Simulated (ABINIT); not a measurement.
SiO2 (Ama2), treated twice.

It takes space group Ama2 (No. 40, orthorhombic). Conventional cell: a = 8.277 Å, b = 8.809 Å, c = 4.962 Å, α = 90.00°, β = 90.00°, γ = 90.00°. Nearest to Si lie 4 O at 1.61 Å. Nearest to O lie 2 Si at 1.61 Å. Nearest to O lie 2 Si at 1.61 Å. Farther neighbours and most contacts between anions are not listed.

```xyz
12
Lattice="8.2771 0.0000 0.0000 0.0000 4.4043 2.4810 0.0000 -4.4043 2.4810" Properties=species:S:1:pos:R:3 pbc="T T T"
Si    7.7583    1.4465    2.5031
Si    3.6198   -1.4465    2.5031
Si    4.6573    1.4465    2.5031
Si    0.5187   -1.4465    2.5031
O     0.0000    0.0000    2.9942
O     4.4971   -1.9088    1.2337
O     2.0693   -1.3758    2.0713
O     3.7800    1.9088    1.2337
O     6.2078    1.3758    2.0713
O     0.3586    1.9088    1.2337
O     4.1385    0.0000    2.9942
O     7.9185   -1.9088    1.2337
```

The cell and positions are those that the Materials Project relaxed with its own functionals (PBE, PBE+U or r2SCAN), kept fixed.

The first (ABINIT, G0W0 on LDA, norm-conserving files, 1×2×2 mesh, 314 bands, screening to 106.1 eV, Godby-Needs plasmon pole) moved the gap on the mesh from 5.63 eV to 8.66 eV.

Question: What gap does the second give (ABINIT, G0W0 on LDA, norm-conserving files, 1×2×2 mesh, 314 bands, screening to 106.1 eV, contour deformation)?

8.66 eV, that is +0.004 eV from the first. These two treatments agree here; that need not hold for other pole counts or grids.

The 1×2×2 mesh is coarse for this cell, which bears on the long-range parts of exchange and screening.

Measured cost of this study's runs, whether or not they are used above (ABINIT, LDA, SiO2, 12 atoms, cutoff 36 Ha), on shared hosts:

| run | k-mesh | bands | screening cutoff | frequencies | hardware | wall time |
| --- | --- | --- | --- | --- | --- | --- |
| SCF | 2×4×4 | – | – | – | 8 MPI ranks of Intel Xeon Platinum 8559C (Emerald Rapids) | 1.9 min |
| states at fixed density | 1×2×2 | 344 | – | – | 3 MPI ranks × 2 threads of Intel Xeon Platinum 8559C (Emerald Rapids) | 4.5 min |
| screening | 1×2×2 | 314 | 3.9 Ha | plasmon pole | 8 MPI ranks of Intel Xeon Platinum 8559C (Emerald Rapids) | 2 min |
| G0W0 self-energy | 1×2×2 | 314 | 3.9 Ha | plasmon pole | 8 MPI ranks of Intel Xeon Platinum 8559C (Emerald Rapids) | 2.4 min |
| screening | 1×2×2 | 314 | 3.9 Ha | – | 8 MPI ranks of Intel Xeon Platinum 8559C (Emerald Rapids) | 2.3 min |
| G0W0 self-energy | 1×2×2 | 314 | 3.9 Ha | contour deformation | 8 MPI ranks of Intel Xeon Platinum 8559C (Emerald Rapids) | 61 s |

Each time is that of one step. Some steps read the files of earlier runs, which need not all be listed here.

[Paths, hosts, dates, memory and timing lines, banners, echoed tables and standing remarks are left out of the program output.]

[Logs are printed without paths, hosts, clocks, repeated set-up lines and the standing remarks that a program may print on its own settings, such as how far it seeks lower states.]

[Runs of the session that timed out or met a known fault of the program may be left out.]

[Hosts, paths, dates, database ids (printed as entryN), source tags and the programs' standing remarks are cut or masked in the printed files.]

[G0W0 gaps are taken among the corrected bands and points alone; a level outside them can change the order at an edge.]

[Where the unnamed code stands beside ABINIT at settings called matched, ABINIT's density can come from a denser mesh and the files from another edition; pairs whose starting gaps differed by over 0.03 eV were left out, so agreement reads better than it is.]
